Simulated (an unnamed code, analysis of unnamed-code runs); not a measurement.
# Migration in CaC2 (C2/c): I_C exchanging with V_C, charge 0

Aim: the barrier of one jump in CaC2 (C2/c) at charge 0: I_C exchanging with V_C. The model is a cell of 48 host atoms with 1 site emptied and I put on another atom's site; I is the atom that moves.

Calculated with the unnamed code; plane-wave PAW DFT, LDA; relaxation of all atoms of a defect supercell.

### 1. The structure

The cell holds 47 atoms: 16 Ca, 30 C and 1 I. Cell: a = 11.580 Å, b = 9.185 Å, c = 11.580 Å, α = 104.6°, β = 139.5°, γ = 92.9°. It derives from CaC2 (space group C2/c). Nearest the centre at fractional (0.374, 0.623, 0.498): I43 at 0.62 Å, Ca11 at 2.65 Å, Ca4 at 2.67 Å, Ca6 at 2.72 Å, Ca10 at 2.75 Å, Ca15 at 3.11 Å, Ca8 at 3.13 Å, C17 at 3.48 Å.

The cell's shortest repeat is 8.0 Å.

### 2. Relaxation of the start point, charge 0

The ends come first: from an unrelaxed start the top is counted from too high an energy, and the barrier comes out too low. Small random displacements break the symmetry of the ideal sites, so that the defect can distort if it gains by it. The cell holds an odd number of electrons, so the run is spin-polarised with the moment held at 1 μB.

Input file q0_M1.start/input.yaml:

```yaml
crystal:
  lattice:
    - [-8.45999611, 4.00844904, 6.81622023]
    - [4.38292037, -4.00844904, 7.00597203]
    - [8.45999611, 4.00844904, -6.81622023]
  atoms:
    - { symbol: Ca, position: [0.04140006, 0.125, 0.41640006] }
    - { symbol: Ca, position: [0.04140006, 0.625, 0.91640006] }
    - { symbol: Ca, position: [0.29140006, 0.375, 0.91640006] }
    - { symbol: Ca, position: [0.29140006, 0.875, 0.41640006] }
    - { symbol: Ca, position: [0.54140006, 0.125, 0.91640006] }
    - { symbol: Ca, position: [0.54140006, 0.625, 0.41640006] }
    - { symbol: Ca, position: [0.79140006, 0.375, 0.41640006] }
    - { symbol: Ca, position: [0.79140006, 0.875, 0.91640006] }
    - { symbol: Ca, position: [0.20859994, 0.125, 0.08359994] }
    - { symbol: Ca, position: [0.20859994, 0.625, 0.58359994] }
    - { symbol: Ca, position: [0.45859994, 0.375, 0.58359994] }
    - { symbol: Ca, position: [0.45859994, 0.875, 0.08359994] }
    - { symbol: Ca, position: [0.70859994, 0.125, 0.58359994] }
    - { symbol: Ca, position: [0.70859994, 0.625, 0.08359994] }
    - { symbol: Ca, position: [0.95859994, 0.375, 0.08359994] }
    - { symbol: Ca, position: [0.95859994, 0.875, 0.58359994] }
    - { symbol: C, position: [0.21092429, 0.42379849, 0.07352492] }
    - { symbol: C, position: [0.21092429, 0.92379849, 0.57352492] }
    - { symbol: C, position: [0.46092429, 0.17379849, 0.07352492] }
    - { symbol: C, position: [0.71092429, 0.42379849, 0.57352492] }
    - { symbol: C, position: [0.71092429, 0.92379849, 0.07352492] }
    - { symbol: C, position: [0.96092429, 0.17379849, 0.57352492] }
    - { symbol: C, position: [0.96092429, 0.67379849, 0.07352492] }
    - { symbol: C, position: [0.14972642, 0.07620151, 0.2871258] }
    - { symbol: C, position: [0.14972642, 0.57620151, 0.7871258] }
    - { symbol: C, position: [0.39972642, 0.32620151, 0.7871258] }
    - { symbol: C, position: [0.39972642, 0.82620151, 0.2871258] }
    - { symbol: C, position: [0.64972642, 0.07620151, 0.7871258] }
    - { symbol: C, position: [0.64972642, 0.57620151, 0.2871258] }
    - { symbol: C, position: [0.89972642, 0.32620151, 0.2871258] }
    - { symbol: C, position: [0.89972642, 0.82620151, 0.7871258] }
    - { symbol: C, position: [0.10027358, 0.17379849, 0.2128742] }
    - { symbol: C, position: [0.10027358, 0.67379849, 0.7128742] }
    - { symbol: C, position: [0.35027358, 0.42379849, 0.7128742] }
    - { symbol: C, position: [0.35027358, 0.92379849, 0.2128742] }
    - { symbol: C, position: [0.60027358, 0.17379849, 0.7128742] }
    - { symbol: C, position: [0.60027358, 0.67379849, 0.2128742] }
    - { symbol: C, position: [0.85027358, 0.42379849, 0.2128742] }
    - { symbol: C, position: [0.85027358, 0.92379849, 0.7128742] }
    - { symbol: C, position: [0.03907571, 0.32620151, 0.92647508] }
    - { symbol: C, position: [0.03907571, 0.82620151, 0.42647508] }
    - { symbol: C, position: [0.28907571, 0.07620151, 0.92647508] }
    - { symbol: I, position: [0.28907571, 0.57620151, 0.42647508] }
    - { symbol: C, position: [0.53907571, 0.32620151, 0.42647508] }
    - { symbol: C, position: [0.53907571, 0.82620151, 0.92647508] }
    - { symbol: C, position: [0.78907571, 0.07620151, 0.42647508] }
    - { symbol: C, position: [0.78907571, 0.57620151, 0.92647508] }
basis:
  ecutwfc: 420
  xc_grid: 2
hamiltonian:
  xc: lda
kpoints:
  mp_grid: { grid: [1, 1, 1], shift: [0.25, 0.25, 0.25] }
magnetization:
  spin_polarized: true
  initial_magnetization: 1
  spin_locking: { lock_magnetization: hard }
scf:
  occupations: { method: fixed }
  max_iter: 100
output:
  forces: true
relax:
  f_tol: 0.015
  max_steps: 70
  random_displacement: { amplitude: 0.03, seed: 6716 }
```

Launch:

```bash
$ dft run input.yaml --threads 4 --pin off --max-ram 7536MiB --backend cpu --events-out ev --progress --plain --runs-dir out
```

Numbers of over 12 decimals in the logs are rounded to 6 here.

Log:

```text
[... repeated set-up lines and file paths are left out, and long positions are rounded to six places ...]
The last accepted step is kept in <dir> (removed where the run ends without a failure and the disk answers)
Engine: dft, aarch64-unknown-linux-gnu
Pseudopotentials: kind: paw
Pseudopotential: Ca, paw, valence charge 10, recommended cutoff 420 eV (normal), Ca.paw
Pseudopotential: C, paw, valence charge 4, recommended cutoff 420 eV (normal), C.paw
Pseudopotential: I, paw, valence charge 17, recommended cutoff 420 eV (normal), I.paw
Functional definition: SPW92
  exchange = slater_x
  correlation = pw_c
Crystal: 47 atoms, lattice volume = 714.670 Å³
Basis set: ecut = 420 eV, 13973 PW (Γ), exchange–correlation on 160×128×160 points (8 copies of the dense FFT grid, shifted against one another)
Bands: 196, of which v1, the nominal top of the filled ones, is band 149 counted from 1 (148 counted from 0)
Symmetry: 1 space group operations
k-points: 1
Non-local potential: Ca, projectors of the file, l = 0: 3, l = 1: 2, l = 2: 2
Non-local potential: C, projectors of the file, l = 0: 2, l = 1: 2, l = 2: 1
Non-local potential: I, projectors of the file, l = 0: 2, l = 1: 2, l = 2: 2, l = 3: 2
PAW form: soft (Blöchl's): semilocal exchange-correlation on the pseudo side does not see the compensation charge
PAW frozen core: Ca, regenerated for the run's functional, and the local potential with it (the file was generated under x = pbe(κ = 0.804, μ = 0.219515), c = pbe(β = 0.066725))
PAW frozen core: C, regenerated for the run's functional, and the local potential with it (the file was generated under x = pbe(κ = 0.804, μ = 0.219515), c = pbe(β = 0.066725))
PAW frozen core: I, regenerated for the run's functional, and the local potential with it (the file was generated under x = pbe(κ = 0.804, μ = 0.219515), c = pbe(β = 0.066725))
PAW one-centre angular grid: Ca, 110 points (default); XC on 64 Gauss nodes
PAW one-centre angular grid: C, 110 points (default); XC on 64 Gauss nodes
PAW one-centre angular grid: I, 590 points (default); XC on 64 Gauss nodes
Initial density: superposition of atomic densities (chi_scale 0.1, normalization cell, long waves kept (reshape's long-wave potential 0.12 eV rms))
Starting moments: Σ|m| = 1 μB on 47 of 47 sites
Initial wavefunctions: pseudopotential atomic-orbital guess
Functional: x = slater, c = lda
SCF iter   1: F=—  HF=-43028.678864 eV  |F-HF|=—  |Δ(HF+E_count)|=         —  Δρ=4.67e-2 (↑4.59e-2 ↓4.67e-2)  dr2=7.27e1  dr2_m=1.08e-2  M=1.000 μB ∫|m|=1.007 μB  β_m=0.30  ethr=3.10e-3  ⟨swp⟩=5.0  Hψ=1172  notcnv=0  defer=88
preconditioner: auto → Resta (q_TF=auto, 2.357 Å⁻¹)  ε∞=4.3  [insulator: Δε(μ)=0.122 eV  Ē_g=9.524 eV  n_scr=160 (ndim 8)  ℏωp=17.3 eV  f_vac=0.000  ε∞_Penn≈4.3]
spin=Collinear: Resta preconditioning applied to the charge; magnetization (m = ρ↑ − ρ↓) channel mixes plain (no charge-response kernel on spin).
SCF iter   2: F=—  HF=-43014.226488 eV  |F-HF|=—  |Δ(HF+E_count)|=    1.45e1  Δρ=3.07e-2 (↑3.01e-2 ↓3.07e-2)  dr2=2.81e1  dr2_m=5.14e-3  M=1.000 μB ∫|m|=1.002 μB  β_m=0.55  ethr=3.10e-3  ⟨swp⟩=3.0  Hψ=725  notcnv=0  defer=89
SCF iter   3: F=—  HF=-43004.265291 eV  |F-HF|=—  |Δ(HF+E_count)|=    9.96e0  Δρ=5.95e-3 (↑5.95e-3 ↓5.87e-3)  dr2=1.28e0  dr2_m=3.79e-3  M=1.000 μB ∫|m|=1.015 μB  β_m=0.65  ethr=3.10e-3  ⟨swp⟩=5.0  Hψ=746  notcnv=0  defer=86
SCF iter   4: F=—  HF=-43003.903431 eV  |F-HF|=—  |Δ(HF+E_count)|=   3.62e-1  Δρ=2.17e-3 (↑2.17e-3 ↓2.14e-3)  dr2=1.64e-1  dr2_m=8.87e-4  M=1.000 μB ∫|m|=1.019 μB  β_m=0.73  ethr=4.31e-4  ⟨swp⟩=4.0  Hψ=583  notcnv=0  defer=91
SCF iter   5: F=—  HF=-43003.881596 eV  |F-HF|=—  |Δ(HF+E_count)|=   2.18e-2  Δρ=9.96e-4 (↑9.96e-4 ↓9.78e-4)  dr2=3.82e-2  dr2_m=5.30e-5  M=1.000 μB ∫|m|=1.020 μB  β_m=0.70  ethr=5.52e-5  ⟨swp⟩=3.5  Hψ=553  notcnv=0  defer=91
SCF iter   6: F=—  HF=-43003.876488 eV  |F-HF|=—  |Δ(HF+E_count)|=   5.11e-3  Δρ=3.43e-4 (↑3.43e-4 ↓3.29e-4)  dr2=4.18e-3  dr2_m=3.50e-5  M=1.000 μB ∫|m|=1.020 μB  β_m=0.75  ethr=1.29e-5  ⟨swp⟩=3.0  Hψ=474  notcnv=0  defer=91
SCF iter   7: F=—  HF=-43003.875364 eV  |F-HF|=—  |Δ(HF+E_count)|=   1.12e-3  Δρ=1.09e-4 (↑1.09e-4 ↓1.05e-4)  dr2=4.67e-4  dr2_m=1.70e-6  M=1.000 μB ∫|m|=1.021 μB  β_m=0.78  ethr=1.41e-6  ⟨swp⟩=2.0  Hψ=552  notcnv=0  defer=91
SCF iter   8: F=—  HF=-43003.875381 eV  |F-HF|=—  |Δ(HF+E_count)|=   1.65e-5  Δρ=5.18e-5 (↑5.18e-5 ↓4.69e-5)  dr2=9.89e-5  dr2_m=7.73e-7  M=1.000 μB ∫|m|=1.021 μB  β_m=0.70  ethr=1.57e-7  ⟨swp⟩=2.5  Hψ=468  notcnv=0  defer=91
SCF iter   9: F=—  HF=-43003.875370 eV  |F-HF|=—  |Δ(HF+E_count)|=   1.12e-5  Δρ=1.30e-5 (↑1.30e-5 ↓1.16e-5)  dr2=4.68e-6  dr2_m=7.00e-8  M=1.000 μB ∫|m|=1.021 μB  β_m=0.81  ethr=1.89e-9  ⟨swp⟩=4.0  Hψ=1573  notcnv=0
SCF iter  10: F=-43003.875370 eV  HF=-43003.875370 eV  |F-HF|=4.59e-7  |Δ(HF+E_count)|=   4.98e-7  Δρ=4.50e-6 (↑4.50e-6 ↓3.88e-6)  dr2=7.15e-7  dr2_m=1.29e-8  M=1.000 μB ∫|m|=1.021 μB  ethr=1.58e-9  ⟨swp⟩=4.5  Hψ=955  notcnv=0
SCF 1 converged in 10 iterations: F = -43003.875370 eV  dr2 = 7.15e-7
  greatest PAW one-centre occupation: 1.000 electrons in one spin orbital (limit 2), on the I atom at site 42 (counted from 0), in its partial waves of l = 2
relax step   1: F+E_penalty+E_count = -43003.87536976 eV  Δ(F+E_penalty+E_count) = +0.000e0 eV  max|allowed force component| = 3.494e0 eV/Å  Δτ_max = 0.0000 Å  (10 SCF iters, dr2 threshold 5.63e-6 eV, accepted)
[... the SCF cycles and remarks between the steps are left out from here to the last step ...]
relax step   2: F+E_penalty+E_count = -43006.22700305 eV  Δ(F+E_penalty+E_count) = -2.352e0 eV  max|allowed force component| = 8.338e-1 eV/Å  Δτ_max = 0.1950 Å  (9 SCF iters, dr2 threshold 1.00e-4 eV, accepted)
relax step   3: F+E_penalty+E_count = -43006.77285315 eV  Δ(F+E_penalty+E_count) = -5.459e-1 eV  max|allowed force component| = 4.644e-1 eV/Å  Δτ_max = 0.2000 Å  (7 SCF iters, dr2 threshold 4.35e-5 eV, accepted)
relax step   4: F+E_penalty+E_count = -43006.94136379 eV  Δ(F+E_penalty+E_count) = -1.685e-1 eV  max|allowed force component| = 8.888e-1 eV/Å  Δτ_max = 0.1960 Å  (7 SCF iters, dr2 threshold 1.35e-5 eV, accepted)
relax step   5: F+E_penalty+E_count = -43007.00730444 eV  Δ(F+E_penalty+E_count) = -6.594e-2 eV  max|allowed force component| = 2.122e-1 eV/Å  Δτ_max = 0.0935 Å  (6 SCF iters, dr2 threshold 1.00e-4 eV, accepted)
relax step   6: F+E_penalty+E_count = -43006.89121213 eV  Δ(F+E_penalty+E_count) = +1.161e-1 eV  max|allowed force component| = 4.297e-1 eV/Å  Δτ_max = 0.1273 Å  (8 SCF iters, dr2 threshold 2.81e-6 eV, rejected (line search))
relax step   7: F+E_penalty+E_count = -43007.02770700 eV  Δ(F+E_penalty+E_count) = -2.040e-2 eV  max|allowed force component| = 3.512e-2 eV/Å  Δτ_max = 0.0636 Å  (9 SCF iters, accepted)
relax step   8: F+E_penalty+E_count = -43007.03038788 eV  Δ(F+E_penalty+E_count) = -2.681e-3 eV  max|allowed force component| = 2.003e-2 eV/Å  Δτ_max = 0.0236 Å  (8 SCF iters, accepted)
SCF iter   1: F=—  HF=-43007.032198 eV  |F-HF|=—  |Δ(HF+E_count)|=         —  Δρ=3.13e-4 (↑3.11e-4 ↓3.13e-4)  dr2=1.59e-3  dr2_m=8.15e-7  M=1.000 μB ∫|m|=1.033 μB  β_m=0.30  ethr=4.73e-6  ⟨swp⟩=4.0  Hψ=637  notcnv=0  defer=91
SCF iter   2: F=—  HF=-43007.031910 eV  |F-HF|=—  |Δ(HF+E_count)|=   2.88e-4  Δρ=2.12e-4 (↑2.11e-4 ↓2.12e-4)  dr2=6.84e-4  dr2_m=3.84e-7  M=1.000 μB ∫|m|=1.033 μB  β_m=0.58  ethr=5.36e-7  ⟨swp⟩=1.0  Hψ=408  notcnv=0  defer=91
SCF iter   3: F=—  HF=-43007.031738 eV  |F-HF|=—  |Δ(HF+E_count)|=   1.72e-4  Δρ=4.24e-5 (↑4.20e-5 ↓4.24e-5)  dr2=5.39e-5  dr2_m=1.12e-8  M=1.000 μB ∫|m|=1.033 μB  β_m=0.53  ethr=2.30e-7  ⟨swp⟩=2.0  Hψ=602  notcnv=0  defer=91
SCF iter   4: F=—  HF=-43007.030860 eV  |F-HF|=—  |Δ(HF+E_count)|=   8.78e-4  Δρ=1.69e-5 (↑1.69e-5 ↓1.69e-5)  dr2=4.78e-6  dr2_m=3.10e-9  M=1.000 μB ∫|m|=1.033 μB  β_m=0.72  ethr=1.82e-8  ⟨swp⟩=2.0  Hψ=455  notcnv=0  defer=87
SCF iter   5: F=—  HF=-43007.030860 eV  |F-HF|=—  |Δ(HF+E_count)|=   4.25e-7  Δρ=4.54e-6 (↑4.54e-6 ↓4.52e-6)  dr2=6.48e-7  dr2_m=2.76e-10  M=1.000 μB ∫|m|=1.033 μB  β_m=0.68  ethr=1.61e-9  ⟨swp⟩=2.0  Hψ=596  notcnv=0  defer=87
SCF iter   6: F=-43007.030860 eV  HF=-43007.030860 eV  |F-HF|=5.48e-8  |Δ(HF+E_count)|=   1.61e-7  Δρ=1.57e-6 (↑1.56e-6 ↓1.57e-6)  dr2=9.18e-8  dr2_m=4.24e-11  M=1.000 μB ∫|m|=1.033 μB  ethr=3.37e-11  ⟨swp⟩=4.5  Hψ=1122  notcnv=0
SCF 9 converged in 6 iterations: F = -43007.030860 eV  dr2 = 9.18e-8
relax step   9: F+E_penalty+E_count = -43007.03085978 eV  Δ(F+E_penalty+E_count) = -4.719e-4 eV  max|allowed force component| = 3.303e-3 eV/Å  Δτ_max = 0.0066 Å  (6 SCF iters, accepted)
SCF converged after 6 iterations
Stability checked in part: among states of this total moment the steps that led to this state did not find it unstable. No probe was made; neither looks for a lower state of another moment (fixed_total_moment; see scf.lower_state_search)
Magnetization: 1.0000 μB (149.0000 up, 148.0000 down)
Absolute magnetization: 1.0342 μB (∫|ρ↑−ρ↓|, with the PAW one-centre terms)
Spin contamination: 0.0001 ħ² per cell (⟨S²⟩ above its minimum at these occupations)
Per-site moments (μB) at R_I (Å): [(0.010242, 1.028072), (0.010530, 1.028605), (0.011868, 1.029987), [... 44 left out ...]
Free energy (F): -43007.030860 eV
Harris-Foulkes:  -43007.030860 eV  (|F-HF|=5.48e-8)
Internal energy: -43007.030860 eV  (E = F + TS)
E sigma→0 (E₀):  -43007.030860 eV
Fermi energy:    7.826070 (↑ 7.826070, ↓ 5.126256) eV
--- Per-component energies (eV) ---
  E_band       = -2540.190490
  E_kinetic    = 7266.326229
  E_local      = -16430.619578  (includes V_loc(G=0)·N_el)
  E_nonlocal   = 1863.926139
  E_hartree    = 5529.675199
  E_xc         = -3710.219873
  E_vxc        = -4612.151890  (∫ρ·V_xc dr)
  E_paw        = -20462.797489  (= ΣΔE_a)
  E_vpaw       = -1687.021834  (= ΣTr[D̂ρ^β])
  E_aug_tail   = 0.000229  (compensation charges beyond the density's cutoff)
  E_ewald      = -17070.518558
  E_core_change = 7.196843  (= ΣΔE_core)
  E_smearing   = -0.000000  (= −TS)
  E_closure    = -0.000000  (closes the sum)
  Σ components = -43007.030860   (vs F -43007.030860, Δ=0.00e0)
--- Forces (eV/Å), atoms counted from 1 ---
  atom   1  Ca    -0.00085494     0.00125805    -0.00211736
  atom   2  Ca     0.00011727    -0.00063305    -0.00005203
  [... 1 atom left out ...]
  atom   4  Ca     0.00095266    -0.00059622     0.00112086
  [... 1 atom left out ...]
  atom   6  Ca    -0.00318497     0.00072193    -0.00007107
  [... 1 atom left out ...]
  atom   8  Ca     0.00001066    -0.00225733    -0.00126668
  [... 1 atom left out ...]
  atom  10  Ca     0.00304818    -0.00057532     0.00002813
  atom  11  Ca    -0.00009467     0.00116647    -0.00064640
  [... 3 atoms left out ...]
  atom  15  Ca     0.00022772     0.00185138     0.00191957
  [... 1 atom left out ...]
  atom  17  C      0.00247879     0.00005949     0.00157570
  [... 9 atoms left out ...]
  atom  27  C     -0.00020150     0.00008842    -0.00234896
  [... 15 atoms left out ...]
  atom  43  I     -0.00044581    -0.00089977    -0.00030236
  [... 1 atom left out ...]
  atom  45  C     -0.00165473    -0.00029153    -0.00125198
  [... 2 atoms left out ...]
  max |Σ_I F_I| component: 2.36e-4 eV/Å
--- Relaxed structure (9 steps of the walk, 8 accepted, 0 SCFs on fresh bases) ---
  F+E_penalty+E_count = -43007.03085978 eV   max|allowed force component| = 3.303e-3 eV/Å
  atoms:
    - { symbol: Ca, position: [0.037146, 0.122786, 0.409898] }
    - { symbol: Ca, position: [0.032997, 0.618122, 0.903668] }
    [... 1 atom left out ...]
    - { symbol: Ca, position: [0.282535, 0.896512, 0.398748] }
    [... 1 atom left out ...]
    - { symbol: Ca, position: [0.545404, 0.618200, 0.393319] }
    [... 1 atom left out ...]
    - { symbol: Ca, position: [0.807683, 0.877907, 0.928737] }
    [... 1 atom left out ...]
    - { symbol: Ca, position: [0.200541, 0.629853, 0.602556] }
    - { symbol: Ca, position: [0.463347, 0.351485, 0.597066] }
    [... 3 atoms left out ...]
    - { symbol: Ca, position: [0.938245, 0.370122, 0.067144] }
    [... 1 atom left out ...]
    - { symbol: C, position: [0.208500, 0.418097, 0.060037] }
    [... 9 atoms left out ...]
    - { symbol: C, position: [0.395520, 0.817173, 0.271975] }
    [... 15 atoms left out ...]
    - { symbol: I, position: [0.373026, 0.624048, 0.497996] }
    [... 1 atom left out ...]
    - { symbol: C, position: [0.537444, 0.829918, 0.935815] }
    [... 2 atoms left out ...]
```

Run time: 99 s. Hardware: 4 threads of Arm Neoverse V1, shared host; peak memory 1.5 GiB.

Step by step:

| step | energy less that of the first step (eV) | largest force component (eV/Å) |
| --- | --- | --- |
| 1 | 0.0000 | 3.4944 |
| 2 | -2.3516 | 0.8338 |
| 3 | -2.8975 | 0.4644 |
| 4 | -3.0660 | 0.8888 |
| 5 | -3.1319 | 0.2122 |
| 6 | -3.0158 | 0.4297 |
| 7 | -3.1523 | 0.0351 |
| 8 | -3.1550 | 0.0200 |
| 9 | -3.1555 | 0.0033 |

Relaxation step 6 was tried and not accepted.

The atoms that moved most (Å, from the sites as typed, ahead of the random displacement, the mean shift of all atoms taken out):

| atom | dx | dy | dz | length |
| --- | --- | --- | --- | --- |
| I43 | 0.107 | 0.434 | 0.417 | 0.612 |
| Ca10 | 0.252 | 0.027 | -0.153 | 0.296 |
| Ca6 | -0.257 | -0.046 | 0.135 | 0.293 |
| Ca11 | -0.027 | 0.170 | -0.227 | 0.285 |
| Ca4 | 0.022 | -0.190 | 0.208 | 0.282 |
| C33 | 0.189 | -0.008 | -0.081 | 0.206 |
| C29 | -0.194 | -0.011 | 0.063 | 0.204 |
| C28 | -0.173 | 0.079 | -0.073 | 0.204 |

Neighbours of I43 at the end:

| atom | distance (Å) |
| --- | --- |
| Ca11 | 2.926 |
| Ca4 | 2.926 |
| Ca10 | 3.019 |
| Ca6 | 3.019 |
| Ca8 | 3.230 |
| Ca15 | 3.231 |
| C28 | 3.607 |
| C32 | 3.608 |
| C45 | 3.611 |
| C17 | 3.612 |
| C44 | 3.635 |
| C18 | 3.635 |
| C47 | 3.647 |
| C23 | 3.648 |
| C34 | 3.659 |
| C27 | 3.659 |

Read from the output:

- free energy: -43007.0309 eV
- total moment: 1 μB
- integral of the absolute spin density: 1.034 μB
- spin contamination: 1.46e-4
- largest move from the ideal geometry of this structure, a common shift of the far atoms taken out: 0.6278 Å

The relaxation gained 3.155 eV and ended with a largest force component of 0.0033 eV/Å.

[end of part 1 of 2]

[Logs are printed without paths, hosts, clocks, repeated set-up lines and the standing remarks that a program may print on its own settings, such as how far it seeks lower states.]

[Hosts, paths, dates, database ids (printed as entryN), source tags and the programs' standing remarks are cut or masked in the printed files.]
